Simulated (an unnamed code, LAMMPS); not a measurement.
# Amorphous Cd12Hg24S36 (72 atoms) in motion

Wanted: a short trajectory of amorphous Cd12Hg24S36 (72 atoms) with its pair distributions.

Method: Kohn-Sham DFT, revPBE, PAW (set soft_2), plane waves, in the unnamed code.

## (1) Set-up

The cell holds 72 atoms: 12 Cd, 24 Hg and 36 S. Its edges and angles: a = 12.348 Å, b = 12.348 Å, c = 12.348 Å, α = 90.0°, β = 90.0°, γ = 90.0°. 72 atoms (12 Cd, 24 Hg, 36 S) placed at random at 6.45 g/cm³, melted at 2500 K for 10 ps at fixed volume with the Stillinger-Weber II-VI potential (Zhou et al., Phys. Rev. B 88, 085309 (2013)). Quenched from 2500 K to 100 K at 300 K/ps and fixed volume, held 5 ps, then minimised at fixed cell.

Before any run, some limits are plain. The quench rate of 300 K/ps is orders of magnitude faster than experiment, which tends to freeze in extra defects. The starting topology of bonds comes from the classical model. Sampling is at Γ alone, for a cell whose shortest periodic width is 12 Å. No spin–orbit coupling is included, so levels derived from the heavy atoms are approximate.

## (2) How the cell was made

A classical potential makes the cell.

This step: classical MD, Stillinger-Weber II-VI potential (Zhou et al., Phys. Rev. B 88, 085309 (2013)) (LAMMPS 22 Jul 2025 - Update 4).

in.lmp

```
# melt-quench of Cd12Hg24S36
units metal
atom_style atomic
boundary p p p
region box block 0 12.3485 0 12.3485 0 12.3485
create_box 3 box
mass 1 112.4140   # Cd
mass 2 200.5920   # Hg
mass 3 32.0600   # S
create_atoms 1 random 12 76850 NULL overlap 2.14 maxtry 2000
create_atoms 2 random 24 76857 NULL overlap 2.14 maxtry 2000
create_atoms 3 random 36 76864 NULL overlap 2.14 maxtry 2000
pair_style sw
pair_coeff * * CdTeZnSeHgS0.sw Cd Hg S
neigh_modify delay 0 every 1 check yes
thermo_style custom step time temp pe press density
thermo_modify norm yes
timestep 0.001
thermo 100
min_style cg
minimize 1e-4 1e-4 200 2000
reset_timestep 0
velocity all create 2500 76851 mom yes dist gaussian
fix lim all nve/limit 0.05
fix lan all langevin 2500 2500 0.1 76852 zero yes
thermo 500
run 1000 post no
unfix lim
unfix lan
thermo 1666
fix md all nvt temp 2500 2500 0.1
run 10000 post no
unfix md
thermo 800
fix md all nvt temp 2500 100 0.1
run 8000 post no
unfix md
thermo 2500
fix md all nvt temp 100 100 0.1
run 5000 post no
unfix md
thermo 100
min_style cg
minimize 0 1e-3 2000 20000
write_dump all custom glass.dump id type xs ys zs modify sort id
```

Run with:

```console
> lmp -in in.lmp -log none -nocite
```

Numbers of over 12 decimals in the logs are rounded to 6 here.

Output:

```text
LAMMPS (22 Jul 2025 - Update 4)
Created orthogonal box = (0 0 0) to (12.3485 12.3485 12.3485)
Created 12 atoms
Created 24 atoms
Created 36 atoms
   Step          Time           Temp          PotEng         Press         Density
         0   0              0              0.69907958     456512.7       6.4529669
        93   0.093          0             -1.8166809      5891.0252      6.4529669
Minimization stats:
  Stopping criterion = energy tolerance
  Energy initial, next-to-last, final =
     0.699079580339454  -1.81650788488074  -1.81668093626492
  Force two-norm initial, final = 107.98737 0.47438734
  Iterations, force evaluations = 93 157
   Step          Time           Temp          PotEng         Press         Density
         0   0              2500          -1.8166809      18905.885      6.4529669
       500   0.5            2694.9996     -1.4483656      61562.473      6.4529669
[... 10 lines left out ...]
[... 1 line left out ...]
   Step          Time           Temp          PotEng         Press         Density
[... 12 lines left out ...]
   Step          Time           Temp          PotEng         Press         Density
[... 2 lines left out ...]
     22500   22.5           100.04113     -1.9483155     -5023.1817      6.4529669
     24000   24             82.619747     -1.9487191     -4080.1407      6.4529669
   Step          Time           Temp          PotEng         Press         Density
     24000   24             82.619747     -1.9487191     -4080.1414      6.4529669
     24065   24.065         82.619747     -1.9609194     -4950.7669      6.4529669
Minimization stats:
  Stopping criterion = force tolerance
  Energy initial, next-to-last, final =
     -1.94871913855537  -1.96091941898984  -1.96091941990386
  Force two-norm initial, final = 3.6739644 0.00097765466
  Iterations, force evaluations = 65 130
```

## (3) Dynamics started at 300 K

A Nosé–Hoover thermostat steers the temperature while disturbing the dynamics little. The time step is 2.0 fs.

input.yaml

```yaml
crystal:
  lattice:
    - [12.3485, 0.0, 0.0]
    - [0.0, 12.3485, 0.0]
    - [0.0, 0.0, 12.3485]
  atoms:
    - { symbol: Cd, position: [0.31916, 0.73567, 0.14604] }
    - { symbol: Cd, position: [0.22652, 0.18674, 0.00933] }
    - { symbol: Cd, position: [0.77753, 0.39932, 0.16362] }
    - { symbol: Cd, position: [0.64148, 0.60578, 0.70552] }
    - { symbol: Cd, position: [0.14983, 0.88759, 0.86432] }
    - { symbol: Cd, position: [0.07185, 0.6889, 0.35009] }
    - { symbol: Cd, position: [0.5207, 0.13782, 0.43587] }
    - { symbol: Cd, position: [0.43153, 0.76342, 0.44655] }
    - { symbol: Cd, position: [0.82834, 0.8689, 0.9107] }
    - { symbol: Cd, position: [0.94115, 0.68263, 0.15741] }
    - { symbol: Cd, position: [0.8907, 0.20429, 0.94816] }
    - { symbol: Cd, position: [0.04304, 0.97367, 0.15961] }
    - { symbol: Hg, position: [0.97132, 0.96817, 0.55222] }
    - { symbol: Hg, position: [0.14736, 0.45611, 0.08964] }
    - { symbol: Hg, position: [0.29568, 0.98041, 0.99459] }
    - { symbol: Hg, position: [0.88216, 0.3422, 0.73173] }
    - { symbol: Hg, position: [0.18944, 0.40589, 0.7367] }
    - { symbol: Hg, position: [0.12818, 0.47702, 0.4169] }
    - { symbol: Hg, position: [0.19465, 0.90058, 0.41028] }
    - { symbol: Hg, position: [0.49159, 0.86602, 0.7507] }
    - { symbol: Hg, position: [0.01478, 0.24948, 0.50566] }
    - { symbol: Hg, position: [0.55721, 0.47935, 0.3747] }
    - { symbol: Hg, position: [0.86403, 0.52511, 0.46638] }
    - { symbol: Hg, position: [0.48619, 0.44247, 0.02796] }
    - { symbol: Hg, position: [0.729, 0.04229, 0.18265] }
    - { symbol: Hg, position: [0.50464, 0.16065, 0.07757] }
    - { symbol: Hg, position: [0.74159, 0.76227, 0.4218] }
    - { symbol: Hg, position: [0.87342, 0.54687, 0.87915] }
    - { symbol: Hg, position: [0.29943, 0.60821, 0.84286] }
    - { symbol: Hg, position: [0.00597, 0.66597, 0.66774] }
    - { symbol: Hg, position: [0.73713, 0.07771, 0.66134] }
    - { symbol: Hg, position: [0.50663, 0.90279, 0.24731] }
    - { symbol: Hg, position: [0.45949, 0.36494, 0.61931] }
    - { symbol: Hg, position: [0.23339, 0.21862, 0.33626] }
    - { symbol: Hg, position: [0.54129, 0.70964, 0.05028] }
    - { symbol: Hg, position: [0.44434, 0.16873, 0.79899] }
    - { symbol: S, position: [0.64038, 0.96993, 0.40154] }
    - { symbol: S, position: [0.59079, 0.64401, 0.50247] }
    - { symbol: S, position: [0.16746, 0.08677, 0.50693] }
    - { symbol: S, position: [0.39514, 0.1105, 0.59695] }
    - { symbol: S, position: [0.61824, 0.53042, 0.17865] }
    - { symbol: S, position: [0.68415, 0.40122, 0.70269] }
    - { symbol: S, position: [0.48694, 0.99847, 0.91968] }
    - { symbol: S, position: [0.7247, 0.22745, 0.064] }
    - { symbol: S, position: [0.35635, 0.43502, 0.34123] }
    - { symbol: S, position: [0.94037, 0.76728, 0.49512] }
    - { symbol: S, position: [0.19138, 0.74162, 0.73157] }
    - { symbol: S, position: [0.57359, 0.31066, 0.89033] }
    - { symbol: S, position: [0.83514, 0.12634, 0.47469] }
    - { symbol: S, position: [0.04042, 0.16584, 0.08636] }
    - { symbol: S, position: [0.29027, 0.66117, 0.3331] }
    - { symbol: S, position: [0.08646, 0.03912, 0.74168] }
    - { symbol: S, position: [0.01672, 0.45823, 0.61444] }
    - { symbol: S, position: [0.81616, 0.72531, 0.75276] }
    - { symbol: S, position: [0.84682, 0.35195, 0.35163] }
    - { symbol: S, position: [0.86554, 0.04913, 0.81928] }
    - { symbol: S, position: [0.00442, 0.83084, 0.01504] }
    - { symbol: S, position: [0.18588, 0.65065, 0.01431] }
    - { symbol: S, position: [0.66381, 0.88218, 0.63262] }
    - { symbol: S, position: [0.88906, 0.94889, 0.30356] }
    - { symbol: S, position: [0.66736, 0.89012, 0.0463] }
    - { symbol: S, position: [0.24918, 0.93033, 0.20537] }
    - { symbol: S, position: [0.40475, 0.11247, 0.25821] }
    - { symbol: S, position: [0.6354, 0.31099, 0.47788] }
    - { symbol: S, position: [0.3351, 0.33391, 0.12311] }
    - { symbol: S, position: [0.4963, 0.67951, 0.84414] }
    - { symbol: S, position: [0.23468, 0.21357, 0.8079] }
    - { symbol: S, position: [0.75039, 0.73239, 0.21457] }
    - { symbol: S, position: [0.33981, 0.87213, 0.59733] }
    - { symbol: S, position: [0.93539, 0.50015, 0.07154] }
    - { symbol: S, position: [0.26229, 0.33238, 0.54602] }
    - { symbol: S, position: [0.07199, 0.33463, 0.2587] }
kpoints:
  mp_grid: { grid: [1, 1, 1] }
hamiltonian:
  xc: revpbe
scf:
  occupations: { method: gaussian, width: 0.025 }
output:
  forces: true
md:
  timestep: 2.0
  n_steps: 43
  ensemble: nvt_nose_hoover
  temperature: 300
  initial_velocities: maxwell_boltzmann
  seed: 7726
```

Run with:

```console
> dft run input.yaml --threads 4 --pin off --max-ram 8192MiB --backend cpu --events-out ev --progress --plain --runs-dir out
```

Output:

```text
Warning: md: disabling space-group detection — thermal motion breaks the input geometry's symmetry, so no spatial operation reduces the k-mesh or symmetrises the density; time reversal is kept, so that k and −k are solved as one point where they differ and the mesh holds both, and exact exchange and, on two spinor components, a DFT+U term hold to it where the run has them: [...]
Engine: dft, aarch64-unknown-linux-gnu
Pseudopotentials: kind: paw
Pseudopotential: Cd, paw, valence charge 20, recommended cutoff 420 eV (normal), Cd.paw
Pseudopotential: Hg, paw, valence charge 20, recommended cutoff 420 eV (normal), Hg.paw
Pseudopotential: S, paw, valence charge 6, recommended cutoff 420 eV (normal), S.paw
[... 5 lines on functional and potentials left out ...]
Crystal: 72 atoms, lattice volume = 1882.967 Å³
Basis set: ecut = 420 eV, 36785 PW (Γ), exchange–correlation on 180×180×180 points (8 copies of the dense FFT grid, shifted against one another)
Bands: 562, of which v1, the nominal top of the filled ones, is band 468 counted from 1 (467 counted from 0)
Symmetry: 1 space group operations
k-points: 1
[... 10 lines on functional and potentials left out ...]
Initial density: superposition of atomic densities (neutral atoms: chi_scale 0, normalization atom), corrected by the library's trained network
Initial wavefunctions: pseudopotential atomic-orbital guess
Functional: x = revpbe(κ = 1.245, μ = 0.219515), c = pbe(β = 0.066725)
SCF iter   1: F=—  HF=-463451.166347 eV  |F-HF|=—  |Δ(HF+E_count)|=         —  Δρ=6.27e-3  dr2=1.85e0  ethr=1.77e-3  ⟨swp⟩=6.0  Hψ=1990  notcnv=0  defer=14
preconditioner: auto → Resta (q_TF=auto, 2.428 Å⁻¹)  ε∞=5.8  [insulator: Δε(μ)=0.102 eV  Ē_g=9.916 eV  σ=0.025 eV  W_gap=1.00  n_scr=460 (ndim 8)  ℏωp=21.8 eV  f_vac=0.095  D(μ)=1.45/eV (n_scr^D=0)  ε∞_Penn≈5.8]
SCF iter   2: F=—  HF=-463451.105776 eV  |F-HF|=—  |Δ(HF+E_count)|=   6.06e-2  Δρ=5.79e-3  dr2=2.61e0  ethr=1.98e-4  ⟨swp⟩=2.0  Hψ=945  notcnv=0  defer=84
preconditioner: auto → LDOS  [insulator: Δε(μ)=0.050 eV  Ē_g=9.901 eV  σ=0.025 eV  W_gap=0.84  n_scr=460 (ndim 8)  ℏωp=21.8 eV  f_vac=0.096  D(μ)=33.78/eV (n_scr^D=178)  ε∞_Penn≈5.8  β→1.0]
SCF iter   3: F=—  HF=-463450.976807 eV  |F-HF|=—  |Δ(HF+E_count)|=   1.29e-1  Δρ=1.98e-3  dr2=2.39e-1  ethr=1.98e-4  ⟨swp⟩=2.0  Hψ=536  notcnv=0  defer=84
SCF iter   4: F=—  HF=-463450.968858 eV  |F-HF|=—  |Δ(HF+E_count)|=   7.95e-3  Δρ=5.92e-4  dr2=1.37e-2  ethr=2.56e-5  ⟨swp⟩=2.0  Hψ=574  notcnv=0  defer=85
SCF iter   5: F=—  HF=-463450.968030 eV  |F-HF|=—  |Δ(HF+E_count)|=   8.28e-4  Δρ=2.78e-4  dr2=3.53e-3  ethr=1.46e-6  ⟨swp⟩=2.0  Hψ=852  notcnv=0  defer=85
SCF iter   6: F=—  HF=-463450.967975 eV  |F-HF|=—  |Δ(HF+E_count)|=   5.49e-5  Δρ=1.58e-4  dr2=1.28e-3  ethr=3.77e-7  ⟨swp⟩=2.0  Hψ=764  notcnv=0  defer=85
SCF iter   7: F=—  HF=-463450.967828 eV  |F-HF|=—  |Δ(HF+E_count)|=   1.48e-4  Δρ=8.34e-5  dr2=3.49e-4  ethr=1.37e-7  ⟨swp⟩=2.0  Hψ=684  notcnv=0  defer=85
SCF iter   8: F=—  HF=-463450.967839 eV  |F-HF|=—  |Δ(HF+E_count)|=   1.15e-5  Δρ=4.96e-5  dr2=1.28e-4  ethr=3.73e-8  ⟨swp⟩=2.0  Hψ=768  notcnv=0  defer=85
SCF iter   9: F=—  HF=-463450.968010 eV  |F-HF|=—  |Δ(HF+E_count)|=   1.71e-4  Δρ=2.76e-5  dr2=4.14e-5  ethr=1.37e-8  ⟨swp⟩=2.0  Hψ=582  notcnv=0  defer=85
SCF iter  10: F=—  HF=-463450.974356 eV  |F-HF|=—  |Δ(HF+E_count)|=   6.35e-3  Δρ=1.34e-5  dr2=8.86e-6  ethr=4.42e-9  ⟨swp⟩=2.0  Hψ=565  notcnv=0  defer=85
SCF iter  11: F=—  HF=-463450.974355 eV  |F-HF|=—  |Δ(HF+E_count)|=   6.56e-7  Δρ=6.91e-6  dr2=2.36e-6  ethr=9.46e-10  ⟨swp⟩=2.0  Hψ=780  notcnv=0  defer=85
SCF iter  12: F=—  HF=-463450.974355 eV  |F-HF|=—  |Δ(HF+E_count)|=   1.57e-7  Δρ=3.51e-6  dr2=5.64e-7  ethr=2.52e-10  ⟨swp⟩=2.0  Hψ=695  notcnv=0  defer=85
SCF iter  13: F=—  HF=-463450.974355 eV  |F-HF|=—  |Δ(HF+E_count)|=   2.89e-8  Δρ=1.66e-6  dr2=1.30e-7  ethr=6.02e-11  ⟨swp⟩=2.0  Hψ=768  notcnv=0  defer=85
SCF iter  14: F=-463450.974355 eV  HF=-463450.974355 eV  |F-HF|=2.61e-8  |Δ(HF+E_count)|=   6.81e-9  Δρ=8.58e-7  dr2=3.34e-8  ethr=7.69e-12  ⟨swp⟩=3.0  Hψ=1440  notcnv=0
SCF 1 converged in 14 iterations: F = -463450.974355 eV  dr2 = 3.34e-8
  greatest PAW one-centre occupation: 1.000 electrons in one spin orbital (limit 2), on the Hg atom at site 14 (counted from 0), in its partial waves of l = 0
md step     0: t =     0.00 fs  T =   300.0 K  F+E_penalty+E_count = -463450.97435482 eV  E_kin = 2.753238 eV  conserved = -463448.22111684 eV  (14 SCF iters)
[... from here on, the SCF cycles and remarks between the steps are left out ...]
md step     1: t =     2.00 fs  T =   304.4 K  F+E_penalty+E_count = -463451.01511175 eV  E_kin = 2.793912 eV  conserved = -463448.22119587 eV  (10 SCF iters)
md step     2: t =     4.00 fs  T =   309.9 K  F+E_penalty+E_count = -463451.06558296 eV  E_kin = 2.844272 eV  conserved = -463448.22126868 eV  (10 SCF iters)
md step     3: t =     6.00 fs  T =   316.3 K  F+E_penalty+E_count = -463451.12466763 eV  E_kin = 2.903174 eV  conserved = -463448.22133441 eV  (9 SCF iters)
md step     4: t =     8.00 fs  T =   323.6 K  F+E_penalty+E_count = -463451.19138806 eV  E_kin = 2.969588 eV  conserved = -463448.22139320 eV  (9 SCF iters)
md step     5: t =    10.00 fs  T =   331.5 K  F+E_penalty+E_count = -463451.26489044 eV  E_kin = 3.042594 eV  conserved = -463448.22144481 eV  (4 SCF iters)
md step     6: t =    12.00 fs  T =   340.1 K  F+E_penalty+E_count = -463451.34444573 eV  E_kin = 3.121389 eV  conserved = -463448.22148823 eV  (3 SCF iters)
md step     7: t =    14.00 fs  T =   349.3 K  F+E_penalty+E_count = -463451.42945864 eV  E_kin = 3.205290 eV  conserved = -463448.22152254 eV  (4 SCF iters)
md step     8: t =    16.00 fs  T =   358.9 K  F+E_penalty+E_count = -463451.51948780 eV  E_kin = 3.293757 eV  conserved = -463448.22154665 eV  (4 SCF iters)
md step     9: t =    18.00 fs  T =   369.0 K  F+E_penalty+E_count = -463451.61426902 eV  E_kin = 3.386413 eV  conserved = -463448.22155907 eV  (4 SCF iters)
md step    10: t =    20.00 fs  T =   379.5 K  F+E_penalty+E_count = -463451.71372764 eV  E_kin = 3.483057 eV  conserved = -463448.22155990 eV  (9 SCF iters)
md step    11: t =    22.00 fs  T =   390.5 K  F+E_penalty+E_count = -463451.81797733 eV  E_kin = 3.583659 eV  conserved = -463448.22154962 eV  (4 SCF iters)
md step    12: t =    24.00 fs  T =   401.9 K  F+E_penalty+E_count = -463451.92731253 eV  E_kin = 3.688354 eV  conserved = -463448.22152854 eV  (3 SCF iters)
md step    13: t =    26.00 fs  T =   413.8 K  F+E_penalty+E_count = -463452.04219985 eV  E_kin = 3.797430 eV  conserved = -463448.22149841 eV  (3 SCF iters)
md step    14: t =    28.00 fs  T =   426.2 K  F+E_penalty+E_count = -463452.16327003 eV  E_kin = 3.911320 eV  conserved = -463448.22145975 eV  (3 SCF iters)
md step    15: t =    30.00 fs  T =   439.2 K  F+E_penalty+E_count = -463452.29130867 eV  E_kin = 4.030590 eV  conserved = -463448.22141190 eV  (3 SCF iters)
md step    16: t =    32.00 fs  T =   452.8 K  F+E_penalty+E_count = -463452.42724401 eV  E_kin = 4.155919 eV  conserved = -463448.22135579 eV  (4 SCF iters)
md step    17: t =    34.00 fs  T =   467.2 K  F+E_penalty+E_count = -463452.57212679 eV  E_kin = 4.288077 eV  conserved = -463448.22129481 eV  (3 SCF iters)
md step    18: t =    36.00 fs  T =   482.5 K  F+E_penalty+E_count = -463452.72710060 eV  E_kin = 4.427894 eV  conserved = -463448.22123244 eV  (3 SCF iters)
md step    19: t =    38.00 fs  T =   498.6 K  F+E_penalty+E_count = -463452.89335896 eV  E_kin = 4.576210 eV  conserved = -463448.22117166 eV  (3 SCF iters)
md step    20: t =    40.00 fs  T =   515.8 K  F+E_penalty+E_count = -463453.07208345 eV  E_kin = 4.733811 eV  conserved = -463448.22111800 eV  (12 SCF iters)
md step    21: t =    42.00 fs  T =   534.1 K  F+E_penalty+E_count = -463453.26436025 eV  E_kin = 4.901337 eV  conserved = -463448.22108181 eV  (4 SCF iters)
md step    22: t =    44.00 fs  T =   553.4 K  F+E_penalty+E_count = -463453.47106255 eV  E_kin = 5.079169 eV  conserved = -463448.22107497 eV  (6 SCF iters)
md step    23: t =    46.00 fs  T =   573.9 K  F+E_penalty+E_count = -463453.69268362 eV  E_kin = 5.267257 eV  conserved = -463448.22111752 eV  (5 SCF iters)
[...]
md step    36: t =    72.00 fs  T =   626.3 K  F+E_penalty+E_count = -463455.10128352 eV  E_kin = 5.747702 eV  conserved = -463448.22499407 eV  (5 SCF iters)
md step    37: t =    74.00 fs  T =   601.5 K  F+E_penalty+E_count = -463454.94686493 eV  E_kin = 5.520566 eV  conserved = -463448.22199107 eV  (5 SCF iters)
md step    38: t =    76.00 fs  T =   588.5 K  F+E_penalty+E_count = -463454.89663905 eV  E_kin = 5.401040 eV  conserved = -463448.22053854 eV  (6 SCF iters)
md step    39: t =    78.00 fs  T =   590.1 K  F+E_penalty+E_count = -463454.97828053 eV  E_kin = 5.415356 eV  conserved = -463448.22072644 eV  (6 SCF iters)
md step    40: t =    80.00 fs  T =   605.8 K  F+E_penalty+E_count = -463455.19006442 eV  E_kin = 5.559930 eV  conserved = -463448.22272473 eV  (11 SCF iters)
md step    41: t =    82.00 fs  T =   632.0 K  F+E_penalty+E_count = -463455.49915115 eV  E_kin = 5.800308 eV  conserved = -463448.22654023 eV  (5 SCF iters)
md step    42: t =    84.00 fs  T =   662.0 K  F+E_penalty+E_count = -463455.84415836 eV  E_kin = 6.075056 eV  conserved = -463448.23102587 eV  (6 SCF iters)
md step    43: t =    86.00 fs  T =   688.0 K  F+E_penalty+E_count = -463456.15337666 eV  E_kin = 6.313676 eV  conserved = -463448.23438009 eV  (13 SCF iters)
SCF converged after 13 iterations
Free energy (F): -463456.153377 eV
Harris-Foulkes:  -463456.153377 eV  (|F-HF|=2.73e-8)
Internal energy: -463456.149278 eV  (E = F + TS)
E sigma→0 (E₀):  -463456.151327 eV
Entropy (-TS):   -0.004099 eV (-0.057 meV/atom)
Fermi energy:    7.801406 eV
--- Per-component energies (eV) ---
  E_band       = -18427.120158
  E_kinetic    = 24351.728387
  E_local      = -137710.226431  (includes V_loc(G=0)·N_el)
  E_nonlocal   = 3154.063568
  E_hartree    = 60531.659602
  E_xc         = -10890.761715
  E_vxc        = -12055.331556  (∫ρ·V_xc dr)
  E_paw        = -309677.157356  (= ΣΔE_a)
  E_vpaw       = -17230.706705  (= ΣTr[D̂ρ^β])
  E_aug_tail   = 0.022936  (compensation charges beyond the density's cutoff)
  E_ewald      = -93212.518340
  E_core_change = -2.959928  (= ΣΔE_core)
  E_smearing   = -0.004099  (= −TS)
  E_closure    = -0.000000  (closes the sum)
  Σ components = -463456.153377   (vs F -463456.153377, Δ=0.00e0)
--- Forces (eV/Å), atoms counted from 1 ---
  atom   1  Cd     0.52406717    -0.46062049     0.49481836
  atom   2  Cd    -0.50796276     0.01570938     0.16175813
  atom   3  Cd    -0.18408996     0.16948873    -0.40507436
  atom   4  Cd    -0.91220099    -0.47712535    -0.49343590
  atom   5  Cd     0.41559554    -0.35723653    -0.65893995
  atom   6  Cd    -0.21065460     0.26702714    -0.25380473
  atom   7  Cd     0.60810295    -0.47215321    -0.33960176
  atom   8  Cd    -0.31153834     0.35115263     0.27325412
  atom   9  Cd    -1.01018065    -0.03340667    -0.01978136
  atom  10  Cd     0.56746998    -0.11443478    -0.05207793
  atom  11  Cd    -0.59356792     0.05768646    -0.08829005
  atom  12  Cd    -0.88123040     0.04032207    -0.47957352
  atom  13  Hg     0.07585460    -0.80150655    -0.40495006
  atom  14  Hg    -0.74219874     0.07840647     0.23714783
[...]
atom  71  S     -1.12439294    -0.28343576    -0.55139222
  atom  72  S      0.22096362    -0.17414355    -0.32380970
  max |Σ_I F_I| component: 3.58e-5 eV/Å
--- MD trajectory: 43 steps, t = 0.0 → 86.0 fs ---
  final state: T = 688.0 K   F+E_penalty+E_count = -463456.15337666 eV   E_kin = 6.313676 eV
  conserved energy: peak-to-peak 1.384e-2 eV (1.922e-4 eV/atom) over 86.0 fs
```

Wall time 13 min (4 threads of Arm Neoverse V2, shared host); peak memory 3.2 GiB.

The program notes that it switched symmetry off.

(Continued in part 2 of 3.)

[Logs are printed without paths, hosts, clocks, repeated set-up lines and the standing remarks that a program may print on its own settings, such as how far it seeks lower states.]

[Hosts, paths, dates, database ids (printed as entryN), source tags and the programs' standing remarks are cut or masked in the printed files.]
